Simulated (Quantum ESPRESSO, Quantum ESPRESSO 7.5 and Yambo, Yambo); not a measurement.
## ZrS2 (P-3m1): G0W0 with Yambo, start to end

Aim: the G0W0 gap of ZrS2 (P-3m1) on PBE with spin-orbit coupling, step by step.

Method: PBE and many-body steps on it, plane waves, in Quantum ESPRESSO 7.5 and Yambo 5.3.0.

**What was measured.**

- Gap 1.68 eV: fundamental indirect gap, quoted from earlier experiment; bulk crystal (quoted in “Stress-Tuned Optical Transitions in Layered 1T-MX2 (M= Hf, Zr, Sn; X= S, Se) Crystals”, 2022, arxiv:2210.12074).

Most raw output is cut from this account.

**1. The starting structure**

Symmetry: P-3m1, No. 164, trigonal system. The conventional cell has a = 3.691 Å, b = 3.691 Å, c = 6.041 Å, α = 90.00°, β = 90.00°, γ = 120.00°. Nearest to Zr lie 6 S at 2.57 Å. Nearest to S lie 3 Zr at 2.57 Å. Farther neighbours and most contacts between anions are not listed.

The cell and positions are those that the Materials Project relaxed with its own functionals (PBE, PBE+U or r2SCAN), kept fixed.

**2. Ground state**

This step: Quantum ESPRESSO 7.5; DFT, PBE with spin-orbit coupling, plane waves, norm-conserving pseudopotentials.

The ground-state density comes first.

The input, pw.in:

```
&control
  calculation = 'scf'
  prefix = 'x'
  outdir = 'o'
  pseudo_dir = 'pseudo'
/
&system
  ibrav = 0
  nat = 3
  ntyp = 2
  ecutwfc = 58.0
  nbnd = 34
  force_symmorphic = .true.
  noncolin = .true.
  lspinorb = .true.
/
&electrons
  conv_thr = 1e-10
  electron_maxstep = 80
  mixing_beta = 0.5
/
ATOMIC_SPECIES
  Zr 91.224 Zr.upf
  S 32.06 S.upf
CELL_PARAMETERS angstrom
  3.6913825498 0.0000000000 0.0000000000
  -1.8456912749 3.1968310632 0.0000000000
  0.0000000000 0.0000000000 6.0410770100
ATOMIC_POSITIONS crystal
  Zr 0.0000000000 0.0000000000 0.0000000000
  S 0.6666666667 0.3333333333 0.7620900300
  S 0.3333333333 0.6666666667 0.2379099700
K_POINTS automatic
  6 6 4 0 0 0
```

Started as:

```bash
$ OMP_NUM_THREADS=1 mpirun -n 4 pw.x -nk 4 -in pw.in > pw.out
```

Wall time 22 s (4 MPI ranks of AMD EPYC 7R43, shared host); peak memory 0.53 GiB.

Numbers from this step:

```
total energy               : -1982.7299 eV
gap                        : 1.045 eV
k of the valence top       : 0, 0, 0
k of the conduction bottom : 0, -0.5, -0.5
least direct gap           : 1.600 eV
```

The gap is indirect, with the least direct gap 0.55 eV higher.

**3. Bands along the symmetry lines**

The cheap functional maps the bands first; the places of the edges decide which points the dearer methods must see.

The input, pw.in:

```
&control
  calculation = 'bands'
  prefix = 'x'
  outdir = 'o'
  pseudo_dir = 'pseudo'
/
&system
  ibrav = 0
  nat = 3
  ntyp = 2
  ecutwfc = 58.0
  nbnd = 36
  force_symmorphic = .true.
  noncolin = .true.
  lspinorb = .true.
/
&electrons
  conv_thr = 1e-9
  electron_maxstep = 80
  diago_full_acc = .true.
  diago_thr_init = 5e-6
/
ATOMIC_SPECIES
  Zr 91.224 Zr.upf
  S 32.06 S.upf
CELL_PARAMETERS angstrom
  3.6913825498 0.0000000000 0.0000000000
  -1.8456912749 3.1968310632 0.0000000000
  0.0000000000 0.0000000000 6.0410770100
ATOMIC_POSITIONS crystal
  Zr 0.0000000000 0.0000000000 0.0000000000
  S 0.6666666667 0.3333333333 0.7620900300
  S 0.3333333333 0.6666666667 0.2379099700
K_POINTS crystal
  75
  0.00000000 0.00000000 0.00000000 1
  0.06250000 0.00000000 0.00000000 1
  0.12500000 0.00000000 0.00000000 1
  0.18750000 0.00000000 0.00000000 1
  0.25000000 0.00000000 0.00000000 1
  0.31250000 0.00000000 0.00000000 1
  0.37500000 0.00000000 0.00000000 1
  0.43750000 0.00000000 0.00000000 1
  0.50000000 0.00000000 0.00000000 1
  0.47916667 0.04166667 0.00000000 1
  0.45833333 0.08333333 0.00000000 1
  0.43750000 0.12500000 0.00000000 1
  0.41666666 0.16666666 0.00000000 1
  0.39583333 0.20833333 0.00000000 1
  0.37500000 0.25000000 0.00000000 1
  0.35416666 0.29166666 0.00000000 1
  0.33333333 0.33333333 0.00000000 1
  0.29166666 0.29166666 0.00000000 1
  0.25000000 0.25000000 0.00000000 1
  0.20833333 0.20833333 0.00000000 1
  0.16666666 0.16666666 0.00000000 1
  0.12500000 0.12500000 0.00000000 1
  0.08333333 0.08333333 0.00000000 1
  0.04166667 0.04166667 0.00000000 1
  0.00000000 0.00000000 0.00000000 1
  0.00000000 0.00000000 0.06250000 1
  0.00000000 0.00000000 0.12500000 1
  0.00000000 0.00000000 0.18750000 1
  0.00000000 0.00000000 0.25000000 1
  0.00000000 0.00000000 0.31250000 1
  0.00000000 0.00000000 0.37500000 1
  0.00000000 0.00000000 0.43750000 1
  0.00000000 0.00000000 0.50000000 1
  0.06250000 0.00000000 0.50000000 1
  0.12500000 0.00000000 0.50000000 1
  0.18750000 0.00000000 0.50000000 1
  0.25000000 0.00000000 0.50000000 1
  0.31250000 0.00000000 0.50000000 1
  0.37500000 0.00000000 0.50000000 1
  0.43750000 0.00000000 0.50000000 1
  0.50000000 0.00000000 0.50000000 1
  0.47916667 0.04166667 0.50000000 1
  0.45833333 0.08333333 0.50000000 1
  0.43750000 0.12500000 0.50000000 1
  0.41666666 0.16666666 0.50000000 1
  0.39583333 0.20833333 0.50000000 1
  0.37500000 0.25000000 0.50000000 1
  0.35416666 0.29166666 0.50000000 1
  0.33333333 0.33333333 0.50000000 1
  0.29166666 0.29166666 0.50000000 1
  0.25000000 0.25000000 0.50000000 1
  0.20833333 0.20833333 0.50000000 1
  0.16666666 0.16666666 0.50000000 1
  0.12500000 0.12500000 0.50000000 1
  0.08333333 0.08333333 0.50000000 1
  0.04166667 0.04166667 0.50000000 1
  0.00000000 0.00000000 0.50000000 1
  0.50000000 0.00000000 0.50000000 1
  0.50000000 0.00000000 0.43750000 1
  0.50000000 0.00000000 0.37500000 1
  0.50000000 0.00000000 0.31250000 1
  0.50000000 0.00000000 0.25000000 1
  0.50000000 0.00000000 0.18750000 1
  0.50000000 0.00000000 0.12500000 1
  0.50000000 0.00000000 0.06250000 1
  0.50000000 -0.00000000 0.00000000 1
  0.33333333 0.33333333 0.50000000 1
  0.33333333 0.33333333 0.43750000 1
  0.33333333 0.33333333 0.37500000 1
  0.33333333 0.33333333 0.31250000 1
  0.33333333 0.33333333 0.25000000 1
  0.33333333 0.33333333 0.18750000 1
  0.33333333 0.33333333 0.12500000 1
  0.33333333 0.33333333 0.06250000 1
  0.33333333 0.33333333 0.00000000 1
```

It took 21 s on 4 MPI ranks; peak memory 0.37 GiB.

Numbers from this step:

```
gap                        : 1.020 eV
k of the valence top       : 0.125, 0, 0
k of the conduction bottom : 0.5, 0, 0.5
least direct gap           : 1.600 eV
```

The gap is 1.020 eV, −0.024 eV from the run before at this level.

The electronic bands at the labelled points (eV, zero at the top of the highest filled band):

```csv
point,band 21,band 22,band 23,band 24,band 25,band 26,band 27,band 28
Γ,-0.05,-0.05,-0.02,-0.02,1.58,1.58,1.58,1.58
halfway,-0.98,-0.98,-0.37,-0.37,1.49,1.49,2.69,2.69
M,-1.66,-1.66,-1.16,-1.16,1.19,1.19,3.23,3.23
halfway,-2.02,-2.02,-1.46,-1.46,1.86,1.86,3.16,3.16
K,-1.97,-1.97,-1.42,-1.42,2.19,2.19,3.14,3.14
halfway,-1.59,-1.59,-0.47,-0.47,1.93,1.93,2.45,2.45
Γ,-0.05,-0.05,-0.02,-0.02,1.58,1.58,1.58,1.58
halfway,-0.18,-0.18,-0.10,-0.10,1.56,1.56,1.57,1.57
A,-0.23,-0.23,-0.15,-0.15,1.55,1.55,1.55,1.55
halfway,-0.97,-0.97,-0.66,-0.66,1.41,1.41,2.73,2.73
L,-0.99,-0.99,-0.78,-0.78,1.02,1.02,3.22,3.22
halfway,-1.72,-1.72,-1.08,-1.08,1.65,1.65,3.15,3.15
H,-1.75,-1.75,-1.75,-1.75,2.28,2.28,2.90,2.90
halfway,-1.63,-1.63,-0.64,-0.64,2.08,2.08,2.18,2.18
A,-0.23,-0.23,-0.15,-0.15,1.55,1.55,1.55,1.55
jump to L,-0.99,-0.99,-0.78,-0.78,1.02,1.02,3.22,3.22
halfway,-1.22,-1.22,-1.05,-1.05,1.12,1.12,3.22,3.22
M,-1.66,-1.66,-1.16,-1.16,1.19,1.19,3.23,3.23
jump to H,-1.75,-1.75,-1.75,-1.75,2.28,2.28,2.90,2.90
halfway,-1.86,-1.86,-1.62,-1.62,2.24,2.24,3.01,3.01
K,-1.97,-1.97,-1.42,-1.42,2.19,2.19,3.14,3.14
```

**4. Empty states on the mesh, 6×6×4 mesh, 196 bands**

The sums over transitions need many empty states on a uniform mesh; this step solves for them.

The input, pw.in:

```
&control
  calculation = 'nscf'
  prefix = 'x'
  outdir = 'o'
  pseudo_dir = 'pseudo'
/
&system
  ibrav = 0
  nat = 3
  ntyp = 2
  ecutwfc = 58.0
  nbnd = 196
  force_symmorphic = .true.
  noncolin = .true.
  lspinorb = .true.
/
&electrons
  conv_thr = 1e-9
  electron_maxstep = 80
  diago_full_acc = .true.
  diago_thr_init = 5e-6
/
ATOMIC_SPECIES
  Zr 91.224 Zr.upf
  S 32.06 S.upf
CELL_PARAMETERS angstrom
  3.6913825498 0.0000000000 0.0000000000
  -1.8456912749 3.1968310632 0.0000000000
  0.0000000000 0.0000000000 6.0410770100
ATOMIC_POSITIONS crystal
  Zr 0.0000000000 0.0000000000 0.0000000000
  S 0.6666666667 0.3333333333 0.7620900300
  S 0.3333333333 0.6666666667 0.2379099700
K_POINTS automatic
  6 6 4 0 0 0
```

It took 54 s on 4 MPI ranks; peak memory 0.74 GiB.

This step gave:

```
gap                                                           : 1.045 eV
k of the valence top                                          : 0, 0, 0
k of the conduction bottom                                    : 0, -0.5, -0.5
least direct gap                                              : 1.600 eV
k points computed                                             : 24
lowest point of the top converged band, above the valence top : 55.3540 eV
```

On this mesh the gap is 1.045 eV.

**5. Conversion and set-up**

This step: Yambo 5.3.0; conversion and set-up on PBE with spin-orbit coupling, plane waves, norm-conserving pseudopotentials.

The states are converted to the many-body program's format and the q mesh is built.

Started as:

```bash
$ (cd o/x.save; p2y > p2y.log; mv SAVE ../..); yambo > setup.log
```

**6. Screening and self-energy, 6×6×4 mesh, 196 bands, screening to 108.8 eV**

G0W0 replaces the xc potential by the self-energy, built once from these orbitals. Only a window of levels is corrected, while the sums run over the empty bands that the input names.

This step: G0W0 on PBE with spin-orbit coupling, plane waves, norm-conserving pseudopotentials.

The input, gw4.in:

```
HF_and_locXC
gw0
dyson
ppa
em1d
rim_cut
RandQpts= 1000000
RandGvec= 1 RL
EXXRLvcs= 58 Ry
VXCRLvcs= 232 Ry
Chimod= "HARTREE"
% BndsRnXp
 1 | 196 |
%
NGsBlkXp= 8 Ry
% LongDrXp
 1 | 1 | 1 |
%
% GbndRnge
 1 | 196 |
%
DysSolver= "n"
ExtendOut
PPAPntXp= 27.21138 eV
% QPkrange
 1 | 1 | 21 | 28 |
 12 | 12 | 21 | 28 |
%
```

Started as:

```bash
$ OMP_NUM_THREADS=1 mpirun -n 4 yambo -F gw4.in -J gw4 -C gw4 > gw4.log
```

Numbers from this step:

```
G0W0 gap on the points computed              : 2.084 eV
starting gap on the mesh                     : 1.045 eV
k of the valence top                         : 0, 0, 0
k of the conduction bottom                   : 0, -0.5, -0.5
least direct G0W0 gap on the computed points : 2.842 eV
Z at the valence top                         : 0.7748
Z at the conduction bottom                   : 0.7903
```

The gap on the mesh goes from 1.04 eV to 2.08 eV, a correction of +1.04 eV.

Limits: finite bands, cutoff and mesh. v1 is the top filled band, c1 the lowest empty one. The levels before and after the correction (eV, zero at the valence-band top of each column):

```csv
,conduction bottom,valence top
Kohn-Sham,1.04,0.00
G0W0,2.08,0.00
```

```csv
,level,energy (eV)
Kohn-Sham,Γ v3,-0.023
Kohn-Sham,Γ v2-v1,0.000
Kohn-Sham,Γ c1-c2,1.600
Kohn-Sham,Γ c3,1.605
Kohn-Sham,(0 -0.5 -0.5) v3,-0.968
Kohn-Sham,(0 -0.5 -0.5) v2-v1,-0.759
Kohn-Sham,(0 -0.5 -0.5) c1-c2,1.045
Kohn-Sham,(0 -0.5 -0.5) c3,3.244
G0W0,Γ v3,-0.002
G0W0,Γ v2-v1,0.000
G0W0,Γ c1-c2,2.842
G0W0,Γ c3,2.850
G0W0,(0 -0.5 -0.5) v3,-1.037
G0W0,(0 -0.5 -0.5) v2-v1,-0.817
G0W0,(0 -0.5 -0.5) c1-c2,2.084
G0W0,(0 -0.5 -0.5) c3,4.688
```

**7. Where the time went**

Times are wall times on the hardware named with each run, good to a factor of about two.

```csv
step,time,memory (GiB)
ground state,22 s,0.53
bands along the symmetry lines,21 s,0.37
empty states on the mesh,54 s,0.74
```

**8. Summary of results**

| Quantity | Value |
| --- | --- |
| PBE gap | 1.02 eV, indirect |
| G0W0 gap on the mesh | 2.08 eV |
| G0W0 gap over the zone (rigid shift) | 2.06 eV |
| GW settings | 6×6×4 mesh, 196 bands, screening to 108.8 eV, Godby-Needs plasmon pole |
| known limits | not at the basis limit |

In words: G0W0 moves the gap on the mesh from 1.04 eV to 2.08 eV (+1.04 eV), with Z of 0.77 and 0.79 at the edges. The mesh misses the band edges by 0.02 eV in all; a rigid shift gives 2.06 eV for the zone. Only 2 of the mesh's irreducible points were corrected, so a valley elsewhere could overtake. The dearest step here is «screening and self-energy». Against experiment, by G0W0@PBE: the gap of 2.06 eV lies +0.38 eV from the measured 1.68 eV (indirect, quoted 2022). The calculation has static nuclei and no excitons; a measured gap holds zero-point and thermal motion, which mostly lowers it. Bands and cutoff are finite, so the gap is not at the basis limit. The miss can reach some tenths of an eV and take either sign; the mesh is an error of its own. In the G0W0 run levels were corrected at 2 k points alone, so a gap called «on the mesh» is the least over those, and an edge elsewhere would be missed.

[Paths, hosts, dates, memory and timing lines, banners, echoed tables and standing remarks are left out of the program output.]

[Logs are printed without paths, hosts, clocks, repeated set-up lines and the standing remarks that a program may print on its own settings, such as how far it seeks lower states.]

[Runs of the session that timed out or met a known fault of the program may be left out.]

[Hosts, paths, dates, database ids (printed as entryN), source tags and the programs' standing remarks are cut or masked in the printed files.]
